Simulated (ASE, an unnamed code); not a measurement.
**Relaxing AlH2PbO2F3(011) slab (72 atoms)**

Aim: bring AlH2PbO2F3(011) slab (72 atoms) to a nearby minimum of the energy and see what moves.

Main program and level: unnamed code; Kohn-Sham DFT, RPBE, PAW (set soft_2), plane waves.

## Step 1: The structure

The cell holds 72 atoms: 8 Al, 16 H, 8 Pb, 16 O and 24 F. Its edges and angles: a = 10.114 Å, b = 10.354 Å, c = 21.324 Å, α = 90.0°, β = 90.0°, γ = 100.1°. It derives from AlH2PbO2F3 (P-1, COD entry). P-1 (COD entry) AlH2PbO2F3 (cell 5.057, 6.27, 6.821, 104.5, 90.68, 107.7), (011) slab of 2 repeat layers, 2 x 1 surface cells, 14 Å of vacuum; atoms within 2.31 Å of the bottom held; not relaxed, displaced by a Gaussian of 0.02 Å; bonds to H set to neutron lengths (C-H 1.089, N-H 1.015, O-H 0.983, B-H 1.19 Å) where the listed ones are shorter. Vacuum lies along c.

Before any run, some limits are plain. Spin–orbit coupling is left out, which matters for the levels of the heavy elements.

## Step 2: Single point at the start

A single point comes first, to see the forces before anything moves.

input.yaml

```yaml
crystal:
  lattice:
    - [10.114, 0.0, 0.0]
    - [-1.82429, 10.19163, 0.0]
    - [0.0, 0.0, 21.32372]
  atoms:
    - { symbol: Al, position: [0.36789, 0.71661, 0.41047] }
    - { symbol: Al, position: [0.05625, 0.24714, 0.35965] }
    - { symbol: H, position: [0.05416, 0.61303, 0.44039] }
    - { symbol: H, position: [0.36938, 0.34807, 0.32745] }
    - { symbol: H, position: [0.09883, 0.85191, 0.38091] }
    - { symbol: H, position: [0.32384, 0.11002, 0.38903] }
    - { symbol: Pb, position: [0.00806, 0.01674, 0.47512] }
    - { symbol: Pb, position: [0.30635, 0.39748, 0.47499] }
    - { symbol: O, position: [0.46767, 0.61679, 0.4617] }
    - { symbol: O, position: [0.34671, 0.797, 0.48995] }
    - { symbol: O, position: [0.00863, 0.85696, 0.39338] }
    - { symbol: O, position: [0.41702, 0.10649, 0.37717] }
    - { symbol: F, position: [0.2589, 0.81214, 0.37307] }
    - { symbol: F, position: [0.16475, 0.1469, 0.39766] }
    - { symbol: F, position: [0.22015, 0.59985, 0.4271] }
    - { symbol: F, position: [0.20689, 0.36529, 0.34464] }
    - { symbol: F, position: [0.39292, 0.63779, 0.34088] }
    - { symbol: F, position: [0.0307, 0.32825, 0.43129] }
    - { symbol: Al, position: [0.25721, 0.16187, 0.59126] }
    - { symbol: Al, position: [0.45367, 0.69349, 0.54114] }
    - { symbol: H, position: [0.44851, 0.06324, 0.62424] }
    - { symbol: H, position: [0.25812, 0.79997, 0.50852] }
    - { symbol: H, position: [0.49252, 0.29713, 0.56198] }
    - { symbol: H, position: [0.22009, 0.56232, 0.56964] }
    - { symbol: Pb, position: [0.40327, 0.46105, 0.65882] }
    - { symbol: Pb, position: [0.20152, 0.84502, 0.65685] }
    - { symbol: O, position: [0.36153, 0.06055, 0.63941] }
    - { symbol: O, position: [0.24218, 0.24551, 0.6705] }
    - { symbol: O, position: [0.40179, 0.30422, 0.57399] }
    - { symbol: O, position: [0.3087, 0.55545, 0.55651] }
    - { symbol: F, position: [0.14895, 0.26096, 0.55383] }
    - { symbol: F, position: [0.05799, 0.59738, 0.5783] }
    - { symbol: F, position: [0.11493, 0.04639, 0.60817] }
    - { symbol: F, position: [0.09637, 0.81626, 0.52452] }
    - { symbol: F, position: [0.28894, 0.08459, 0.51897] }
    - { symbol: F, position: [0.41954, 0.7734, 0.61159] }
    - { symbol: Al, position: [0.86334, 0.71839, 0.40905] }
    - { symbol: Al, position: [0.5599, 0.25091, 0.36018] }
    - { symbol: H, position: [0.55526, 0.61309, 0.44213] }
    - { symbol: H, position: [0.87072, 0.35216, 0.32887] }
    - { symbol: H, position: [0.60271, 0.84983, 0.38049] }
    - { symbol: H, position: [0.82454, 0.11136, 0.38828] }
    - { symbol: Pb, position: [0.5133, 0.01593, 0.47614] }
    - { symbol: Pb, position: [0.80902, 0.39633, 0.47534] }
    - { symbol: O, position: [0.97032, 0.61731, 0.45781] }
    - { symbol: O, position: [0.85336, 0.79588, 0.49128] }
    - { symbol: O, position: [0.50461, 0.85788, 0.39398] }
    - { symbol: O, position: [0.91501, 0.10561, 0.37727] }
    - { symbol: F, position: [0.75949, 0.81127, 0.37302] }
    - { symbol: F, position: [0.66748, 0.15216, 0.39803] }
    - { symbol: F, position: [0.7198, 0.59382, 0.42782] }
    - { symbol: F, position: [0.70717, 0.36729, 0.34105] }
    - { symbol: F, position: [0.89673, 0.63729, 0.33823] }
    - { symbol: F, position: [0.52619, 0.32913, 0.43235] }
    - { symbol: Al, position: [0.76026, 0.16553, 0.58954] }
    - { symbol: Al, position: [0.95055, 0.69426, 0.54055] }
    - { symbol: H, position: [0.94902, 0.05777, 0.62263] }
    - { symbol: H, position: [0.76566, 0.79705, 0.50797] }
    - { symbol: H, position: [0.99272, 0.30214, 0.56115] }
    - { symbol: H, position: [0.71491, 0.5549, 0.56955] }
    - { symbol: Pb, position: [0.90632, 0.46256, 0.65573] }
    - { symbol: Pb, position: [0.69886, 0.84607, 0.65593] }
    - { symbol: O, position: [0.85846, 0.0649, 0.64166] }
    - { symbol: O, position: [0.73755, 0.24281, 0.67112] }
    - { symbol: O, position: [0.90147, 0.30435, 0.57408] }
    - { symbol: O, position: [0.81086, 0.55203, 0.55845] }
    - { symbol: F, position: [0.65287, 0.26274, 0.55395] }
    - { symbol: F, position: [0.55523, 0.59519, 0.57853] }
    - { symbol: F, position: [0.6084, 0.04181, 0.60825] }
    - { symbol: F, position: [0.60136, 0.82062, 0.52256] }
    - { symbol: F, position: [0.78851, 0.0844, 0.51893] }
    - { symbol: F, position: [0.92253, 0.77515, 0.61344] }
kpoints:
  mp_grid: { grid: [2, 1, 1] }
hamiltonian:
  xc: rpbe
scf:
  occupations: { method: gaussian, width: 0.05 }
output:
  forces: true
```

Started as:

```bash
$ dft run input.yaml --threads 4 --pin off --max-ram 8192MiB --backend cpu --events-out ev --progress --plain --runs-dir out
```

Numbers of over 12 decimals in the logs are rounded to 6 here.

Log:

```text
Engine: dft, aarch64-unknown-linux-gnu
Pseudopotentials: kind: paw
Pseudopotential: Al, paw, valence charge 3, recommended cutoff 420 eV (normal), Al.paw
Pseudopotential: H, paw, valence charge 1, recommended cutoff 420 eV (normal), H.paw
Pseudopotential: Pb, paw, valence charge 14, recommended cutoff 420 eV (normal), Pb.paw
Pseudopotential: O, paw, valence charge 6, recommended cutoff 420 eV (normal), O.paw
Pseudopotential: F, paw, valence charge 7, recommended cutoff 420 eV (normal), F.paw
Functional definition: RPBE
  parameter kappa = 0.804
  parameter beta = 0.066725
  exchange = rpbe_x(kappa = kappa, mu = beta*pi^2/3)
  correlation = pbe_c(beta = beta)
Crystal: 72 atoms, lattice volume = 2198.010 Å³
Basis set: ecut = 420 eV, 42963 PW (Γ), exchange–correlation on 144×144×288 points (8 copies of the dense FFT grid, shifted against one another)
Bands: 280, of which v1, the nominal top of the filled ones, is band 208 counted from 1 (207 counted from 0)
Symmetry: 1 space group operations
Space group: P1 (ITA 1), of the structure as read, at distance tolerance 1.3e-4 Å
k-points: 2
Non-local potential: Al, projectors of the file, l = 0: 2, l = 1: 2, l = 2: 1
Non-local potential: H, projectors of the file, l = 0: 2, l = 1: 1
Non-local potential: Pb, projectors of the file, l = 0: 2, l = 1: 2, l = 2: 2, l = 3: 2
Non-local potential: O, projectors of the file, l = 0: 2, l = 1: 2, l = 2: 1
Non-local potential: F, projectors of the file, l = 0: 2, l = 1: 2, l = 2: 1
PAW form: soft (Blöchl's): semilocal exchange-correlation on the pseudo side does not see the compensation charge
PAW frozen core: Al, regenerated for the run's functional, and the local potential with it (the file was generated under x = pbe(κ = 0.804, μ = 0.219515), c = pbe(β = 0.066725))
PAW frozen core: Pb, regenerated for the run's functional, and the local potential with it (the file was generated under x = pbe(κ = 0.804, μ = 0.219515), c = pbe(β = 0.066725))
PAW frozen core: O, regenerated for the run's functional, and the local potential with it (the file was generated under x = pbe(κ = 0.804, μ = 0.219515), c = pbe(β = 0.066725))
PAW frozen core: F, regenerated for the run's functional, and the local potential with it (the file was generated under x = pbe(κ = 0.804, μ = 0.219515), c = pbe(β = 0.066725))
PAW one-centre angular grid: Al, 110 points (default); XC on 64 Gauss nodes
PAW one-centre angular grid: H, 110 points (default); XC on 64 Gauss nodes
PAW one-centre angular grid: Pb, 590 points (default); XC on 64 Gauss nodes
PAW one-centre angular grid: O, 110 points (default); XC on 64 Gauss nodes
PAW one-centre angular grid: F, 110 points (default); XC on 64 Gauss nodes
Initial density: superposition of atomic densities (neutral atoms: chi_scale 0, normalization atom), corrected by the library's trained network
Initial wavefunctions: pseudopotential atomic-orbital guess
Functional: x = rpbe, c = pbe(β = 0.066725)
SCF iter   1: F=—  HF=-128537.743254 eV  |F-HF|=—  |Δ(HF+E_count)|=         —  Δρ=2.21e-2  dr2=3.04e1  ethr=1.77e-3  ⟨swp⟩=6.0  Hψ=2467  notcnv=0  defer=69
preconditioner: auto → LDOS  [metal: Δε(μ)=0.030 eV  Ē_g=15.854 eV  σ=0.050 eV  W_gap=0.33  n_scr=322 (ndim 8)  ℏωp=16.2 eV  f_vac=0.586  D(μ)=23.42/eV (n_scr^D=100)  β→1.0]
SCF iter   2: F=—  HF=-128540.790358 eV  |F-HF|=—  |Δ(HF+E_count)|=    3.05e0  Δρ=7.74e-2  dr2=3.03e2  ethr=1.77e-3  ⟨swp⟩=3.5  Hψ=996  notcnv=0  defer=127  recentre
SCF iter   3: F=—  HF=-128537.531324 eV  |F-HF|=—  |Δ(HF+E_count)|=    3.26e0  Δρ=1.42e-2  dr2=8.90e0  ethr=1.77e-3  ⟨swp⟩=2.0  Hψ=1038  notcnv=0  defer=101
SCF iter   4: F=—  HF=-128537.165915 eV  |F-HF|=—  |Δ(HF+E_count)|=   3.65e-1  Δρ=1.18e-2  dr2=5.61e0  ethr=1.77e-3  ⟨swp⟩=2.0  Hψ=653  notcnv=0  defer=118
SCF iter   5: F=—  HF=-128536.928732 eV  |F-HF|=—  |Δ(HF+E_count)|=   2.37e-1  Δρ=6.26e-3  dr2=1.84e0  ethr=1.35e-3  ⟨swp⟩=2.0  Hψ=446  notcnv=0  defer=46
automatic band count: iteration 5 solves 241 bands in place of 280: the levels show a gap, and the empty bands left out lie too high to hold charge; the band table lists the bands solved (type scf.n_extra_bands for more)
SCF iter   6: F=—  HF=-128536.850808 eV  |F-HF|=—  |Δ(HF+E_count)|=   7.79e-2  Δρ=6.22e-3  dr2=1.34e0  ethr=4.41e-4  ⟨swp⟩=4.5  Hψ=1017  notcnv=0  defer=110
automatic band count: iteration 6 solves 280 bands in place of 241: the levels no longer show a gap clear of their residuals, so the SCF keeps every band
SCF iter   7: F=—  HF=-128536.847359 eV  |F-HF|=—  |Δ(HF+E_count)|=   3.45e-3  Δρ=4.90e-3  dr2=1.02e0  ethr=3.23e-4  ⟨swp⟩=2.0  Hψ=657  notcnv=0  defer=127
SCF iter   8: F=—  HF=-128536.779773 eV  |F-HF|=—  |Δ(HF+E_count)|=   6.76e-2  Δρ=3.14e-3  dr2=3.85e-1  ethr=2.45e-4  ⟨swp⟩=2.0  Hψ=447  notcnv=0  defer=127
SCF iter   9: F=—  HF=-128536.749212 eV  |F-HF|=—  |Δ(HF+E_count)|=   3.06e-2  Δρ=2.34e-3  dr2=1.92e-1  ethr=9.25e-5  ⟨swp⟩=2.0  Hψ=618  notcnv=0  defer=127
SCF iter  10: F=—  HF=-128536.730894 eV  |F-HF|=—  |Δ(HF+E_count)|=   1.83e-2  Δρ=1.30e-3  dr2=5.68e-2  ethr=4.62e-5  ⟨swp⟩=2.0  Hψ=763  notcnv=0  defer=127
[...]
SCF iter  18: F=—  HF=-128536.731969 eV  |F-HF|=—  |Δ(HF+E_count)|=   6.52e-4  Δρ=2.74e-5  dr2=1.78e-5  ethr=1.57e-8  ⟨swp⟩=2.0  Hψ=844  notcnv=0  defer=127
SCF iter  19: F=—  HF=-128536.731991 eV  |F-HF|=—  |Δ(HF+E_count)|=   2.20e-5  Δρ=1.89e-5  dr2=9.65e-6  ethr=4.28e-9  ⟨swp⟩=2.0  Hψ=848  notcnv=0  defer=127
SCF iter  20: F=—  HF=-128536.731995 eV  |F-HF|=—  |Δ(HF+E_count)|=   4.68e-6  Δρ=1.53e-5  dr2=6.08e-6  ethr=2.32e-9  ⟨swp⟩=2.0  Hψ=779  notcnv=0  defer=127
SCF iter  21: F=—  HF=-128536.732001 eV  |F-HF|=—  |Δ(HF+E_count)|=   5.33e-6  Δρ=1.15e-5  dr2=3.19e-6  ethr=1.46e-9  ⟨swp⟩=2.0  Hψ=836  notcnv=0  defer=127
SCF iter  22: F=—  HF=-128536.732005 eV  |F-HF|=—  |Δ(HF+E_count)|=   4.00e-6  Δρ=6.93e-6  dr2=1.10e-6  ethr=7.66e-10  ⟨swp⟩=2.0  Hψ=762  notcnv=0  defer=127
SCF iter  23: F=—  HF=-128536.732007 eV  |F-HF|=—  |Δ(HF+E_count)|=   2.05e-6  Δρ=4.74e-6  dr2=5.29e-7  ethr=2.64e-10  ⟨swp⟩=2.0  Hψ=834  notcnv=0  defer=127
SCF iter  24: F=—  HF=-128536.732008 eV  |F-HF|=—  |Δ(HF+E_count)|=   8.48e-7  Δρ=3.32e-6  dr2=2.90e-7  ethr=1.27e-10  ⟨swp⟩=2.0  Hψ=831  notcnv=0  defer=127
SCF iter  25: F=—  HF=-128536.732008 eV  |F-HF|=—  |Δ(HF+E_count)|=   7.97e-7  Δρ=2.50e-6  dr2=1.72e-7  ethr=6.97e-11  ⟨swp⟩=2.0  Hψ=542  notcnv=0  defer=127
SCF iter  26: F=—  HF=-128536.732008 eV  |F-HF|=—  |Δ(HF+E_count)|=   1.38e-7  Δρ=1.97e-6  dr2=1.15e-7  ethr=4.13e-11  ⟨swp⟩=2.0  Hψ=558  notcnv=0  defer=127
SCF iter  27: F=-128536.732009 eV  HF=-128536.732008 eV  |F-HF|=7.28e-7  |Δ(HF+E_count)|=   4.91e-8  Δρ=1.52e-6  dr2=6.56e-8  ethr=2.40e-11  ⟨swp⟩=4.0  Hψ=1390  notcnv=0
SCF 1 converged in 27 iterations: F = -128536.732009 eV  dr2 = 6.56e-8
  greatest PAW one-centre occupation: 0.984 electrons in one spin orbital (limit 2), on the Pb atom at site 43 (counted from 0), in its partial waves of l = 2
SCF converged after 27 iterations
Free energy (F): -128536.732009 eV
Harris-Foulkes:  -128536.732008 eV  (|F-HF|=7.28e-7)
Internal energy: -128536.681076 eV  (E = F + TS)
E sigma→0 (E₀):  -128536.706543 eV
Entropy (-TS):   -0.050933 eV (-0.707 meV/atom)
Fermi energy:    -1.542207 eV
--- Per-component energies (eV) ---
  E_band       = -4619.659448
  E_kinetic    = 10508.297524
  E_local      = -249919.781375  (includes V_loc(G=0)·N_el)
  E_nonlocal   = 5392.253428
  E_hartree    = 119830.115147
  E_xc         = -5352.296791
  E_vxc        = -5444.607934  (∫ρ·V_xc dr)
  E_paw        = -94519.214055  (= ΣΔE_a)
  E_vpaw       = -4816.105544  (= ΣTr[D̂ρ^β])
  E_aug_tail   = 0.071242  (compensation charges beyond the density's cutoff)
  E_ewald      = 85524.269128
  E_core_change = -0.395323  (= ΣΔE_core)
  E_smearing   = -0.050933  (= −TS)
  E_closure    = 0.000000  (closes the sum)
  Σ components = -128536.732009   (vs F -128536.732009, Δ=0.00e0)
--- Forces (eV/Å), atoms counted from 1 ---
  atom   1  Al    -1.09207184     0.49906694    -1.88379480
  atom   2  Al    -0.24695469    -0.60790527     2.62188560
  atom   3  H      2.53375628    -0.16536232    -0.94517057
  atom   4  H     -0.13818576    -0.15410129     0.19452686
  atom   5  H      1.26568458    -0.53669249    -0.59999541
  atom   6  H      0.09474340     0.30999417    -0.58568870
  atom   7  Pb     0.14564239    -0.36580112    -1.22640003
  atom   8  Pb    -0.16291579     0.17341799    -1.07609560
  atom   9  O      0.51691449    -0.39152614     0.12987482
  atom  10  O      0.37649489     0.27955761     1.94667291
  atom  11  O     -0.83177260     0.82284152     1.33441259
  atom  12  O      0.94004961     1.16971624    -0.82859324
  atom  13  F     -0.61773379     0.68080880     0.00351816
  atom  14  F     -0.15296865     0.08413831    -0.64649959
[...]
atom  71  F     -0.00855200    -0.21183726    -0.40745834
  atom  72  F     -0.50068999     0.28105067     1.19289358
  max |Σ_I F_I| component: 5.88e-5 eV/Å
```

It took 46 s on 4 threads of Arm Neoverse V2, shared host; peak memory 5.4 GiB.

The run gave:

- free energy: -128536.7320 eV
- free energy per atom: -1785.2324 eV/atom
- SCF cycles: 27
- r.m.s. force component: 1.039 eV/Å
- longest force: 3.712 eV/Å
- Fermi energy: -1.542 eV

The r.m.s. force component of 1.0 eV/Å sets the starting point.

Length of the force by element:

| element | coordination | atoms | mean length of the force (eV/Å) | spread | least | most |
| --- | --- | --- | --- | --- | --- | --- |
| Al | all | 8 | 2.54 | 0.270 | 2.23 | 2.94 |
| F | all | 24 | 1.11 | 0.519 | 0.364 | 2.52 |
| H | all | 16 | 1.16 | 0.694 | 0.176 | 2.71 |
| O | all | 16 | 2.01 | 0.765 | 0.661 | 3.71 |
| Pb | all | 8 | 2.12 | 0.828 | 1.10 | 3.21 |

## Step 3: Relaxation

With the cell held, the atoms are moved downhill towards a nearby minimum.

Changes to input.yaml since step 2:

```diff
@@ -15 +15,6 @@
   forces: true
+relax:
+  f_tol: 0.05
+  max_steps: 60
+  constraints:
+    - { sites: [0, 1, 3, 4, 5, 10, 11, 12, 13, 14, 15, 16, 17, 36, 37, 39, 40, 41, 46, 47, 48, 49, 50, 51, 52, 53], fix: xyz }
```

Log:

```text
[...]
Crystal: 72 atoms, lattice volume = 2198.010 Å³
Basis set: ecut = 420 eV, 42963 PW (Γ), exchange–correlation on 144×144×288 points (8 copies of the dense FFT grid, shifted against one another)
Bands: 280, of which v1, the nominal top of the filled ones, is band 208 counted from 1 (207 counted from 0)
Symmetry: 1 space group operations
[...]
k-points: 2
[...]
SCF iter   1: F=—  HF=-128537.743254 eV  |F-HF|=—  |Δ(HF+E_count)|=         —  Δρ=2.21e-2  dr2=3.04e1  ethr=1.77e-3  ⟨swp⟩=6.0  Hψ=2467  notcnv=0  defer=69
[...]
SCF iter  18: F=-128536.731997 eV  HF=-128536.731972 eV  |F-HF|=2.45e-5  |Δ(HF+E_count)|=   5.00e-5  Δρ=2.64e-5  dr2=1.73e-5  ethr=1.33e-8  ⟨swp⟩=4.0  Hψ=1522  notcnv=0
SCF 1 converged in 18 iterations: F = -128536.731997 eV  dr2 = 1.73e-5
[...]
relax step   1: F+E_penalty+E_count = -128536.73199692 eV  Δ(F+E_penalty+E_count) = +0.000e0 eV  max|allowed force component| = 3.140e0 eV/Å  Δτ_max = 0.0000 Å  (18 SCF iters, dr2 threshold 6.25e-5 eV, accepted)
[...]
relax step   2: F+E_penalty+E_count = -128540.53393750 eV  Δ(F+E_penalty+E_count) = -3.802e0 eV  max|allowed force component| = 1.740e0 eV/Å  Δτ_max = 0.1944 Å  (15 SCF iters, dr2 threshold 1.00e-4 eV, accepted)
[...]
relax step   3: F+E_penalty+E_count = -128541.98398700 eV  Δ(F+E_penalty+E_count) = -1.450e0 eV  max|allowed force component| = 8.211e-1 eV/Å  Δτ_max = 0.1949 Å  (18 SCF iters, dr2 threshold 1.00e-4 eV, accepted)
relax step   4: F+E_penalty+E_count = -128542.39144148 eV  Δ(F+E_penalty+E_count) = -4.075e-1 eV  max|allowed force component| = 4.351e-1 eV/Å  Δτ_max = 0.1904 Å  (15 SCF iters, dr2 threshold 1.00e-4 eV, accepted)
relax step   5: F+E_penalty+E_count = -128542.59000729 eV  Δ(F+E_penalty+E_count) = -1.986e-1 eV  max|allowed force component| = 2.509e-1 eV/Å  Δτ_max = 0.1907 Å  (16 SCF iters, dr2 threshold 4.22e-5 eV, accepted)
relax step   6: F+E_penalty+E_count = -128542.64820580 eV  Δ(F+E_penalty+E_count) = -5.820e-2 eV  max|allowed force component| = 1.516e-1 eV/Å  Δτ_max = 0.2000 Å  (14 SCF iters, dr2 threshold 1.77e-5 eV, accepted)
relax step   7: F+E_penalty+E_count = -128542.67204937 eV  Δ(F+E_penalty+E_count) = -2.384e-2 eV  max|allowed force component| = 7.104e-2 eV/Å  Δτ_max = 0.0508 Å  (14 SCF iters, dr2 threshold 7.64e-6 eV, accepted)
relax step   8: F+E_penalty+E_count = -128542.66184453 eV  Δ(F+E_penalty+E_count) = +1.020e-2 eV  max|allowed force component| = 1.496e-1 eV/Å  Δτ_max = 0.0903 Å  (19 SCF iters, rejected (line search))
relax step   9: F+E_penalty+E_count = -128542.67649515 eV  Δ(F+E_penalty+E_count) = -4.446e-3 eV  max|allowed force component| = 9.545e-2 eV/Å  Δτ_max = 0.0451 Å  (16 SCF iters, accepted)
[...]
relax step  10: F+E_penalty+E_count = -128542.68139648 eV  Δ(F+E_penalty+E_count) = -4.901e-3 eV  max|allowed force component| = 4.013e-2 eV/Å  Δτ_max = 0.0203 Å  (18 SCF iters, accepted)
SCF converged after 18 iterations
Free energy (F): -128542.681396 eV
[...]
Internal energy: -128542.632029 eV  (E = F + TS)
E sigma→0 (E₀):  -128542.656713 eV
Entropy (-TS):   -0.049367 eV (-0.686 meV/atom)
Fermi energy:    -2.232894 eV
[...]
--- Forces (eV/Å), atoms counted from 1 ---
  atom   1  Al    -0.50168419     0.50147611    -1.07794730
  atom   2  Al    -0.14333657    -0.47987505     2.88455028
  atom   3  H     -0.00176182    -0.00349672    -0.00232149
  atom   4  H     -0.23537759    -0.13907809     0.20194028
  atom   5  H      1.31379221    -0.63529431    -0.52291285
  atom   6  H     -0.03139348     0.41857864    -0.64803001
  atom   7  Pb     0.00307001    -0.01472623     0.00806380
  atom   8  Pb     0.00172054     0.00452830     0.00063690
  atom   9  O     -0.00426235    -0.00588882    -0.00151259
  atom  10  O     -0.00189219     0.00935634    -0.00180286
  atom  11  O     -0.86938173     0.40196688     1.19121697
  atom  12  O      0.72358136     1.10906164    -0.83176744
  atom  13  F     -0.47447469     0.68630770     0.42830371
  atom  14  F     -0.07150077     0.01858668    -0.67586666
[...]
atom  71  F     -0.00322340     0.00542803    -0.00250255
  atom  72  F      0.00361815    -0.00356581    -0.00854279
  max |Σ_I F_I| component: 4.69e-5 eV/Å
--- Relaxed structure (10 steps of the walk, 9 accepted, 0 SCFs on fresh bases) ---
  F+E_penalty+E_count = -128542.68139648 eV   max|allowed force component| = 4.013e-2 eV/Å
  atoms:
    - { symbol: Al, position: [0.367890, 0.716610, 0.410470] }
    - { symbol: Al, position: [0.056250, 0.24714, 0.35965] }
    - { symbol: H, position: [0.060214, 0.613423, 0.453330] }
    - { symbol: H, position: [0.36938, 0.34807, 0.32745] }
[...]
- { symbol: F, position: [0.893218, 0.782922, 0.622497] }
```

Elapsed: 5.1 min, on 4 threads; peak memory 5.5 GiB; 20 min of CPU time.

Step by step:

| step | energy less that of the first step (eV) | largest force component, free atoms (eV/Å) |
| --- | --- | --- |
| 1 | 0.0000 | 3.1402 |
| 2 | -3.8019 | 1.7397 |
| 3 | -5.2520 | 0.8211 |
| 4 | -5.6594 | 0.4351 |
| 5 | -5.8580 | 0.2509 |
| 6 | -5.9162 | 0.1516 |
| 7 | -5.9401 | 0.0710 |
| 8 | -5.9298 | 0.1496 |
| 9 | -5.9445 | 0.0954 |
| 10 | -5.9494 | 0.0401 |

Relaxation step 8 was tried and not accepted.

The atoms that moved most (Å):

| atom | dx | dy | dz | length |
| --- | --- | --- | --- | --- |
| O64 | -0.498 | 0.522 | -0.126 | 0.733 |
| O28 | -0.528 | 0.482 | -0.110 | 0.723 |
| H57 | -0.320 | 0.121 | 0.581 | 0.675 |
| H21 | -0.302 | 0.051 | 0.534 | 0.615 |
| O27 | -0.385 | 0.104 | 0.418 | 0.578 |
| O63 | -0.348 | 0.075 | 0.389 | 0.527 |
| F70 | -0.049 | 0.066 | 0.490 | 0.496 |
| F33 | -0.328 | 0.021 | 0.335 | 0.470 |

The relaxation changed the energy by -82.6 meV/atom, and atoms moved by 0.30 Å r.m.s., 0.73 Å at most.

(Part 1 of 2 ends here.)

[Logs are printed without paths, hosts, clocks, repeated set-up lines and the standing remarks that a program may print on its own settings, such as how far it seeks lower states.]

[Hosts, paths, dates, database ids (printed as entryN), source tags and the programs' standing remarks are cut or masked in the printed files.]
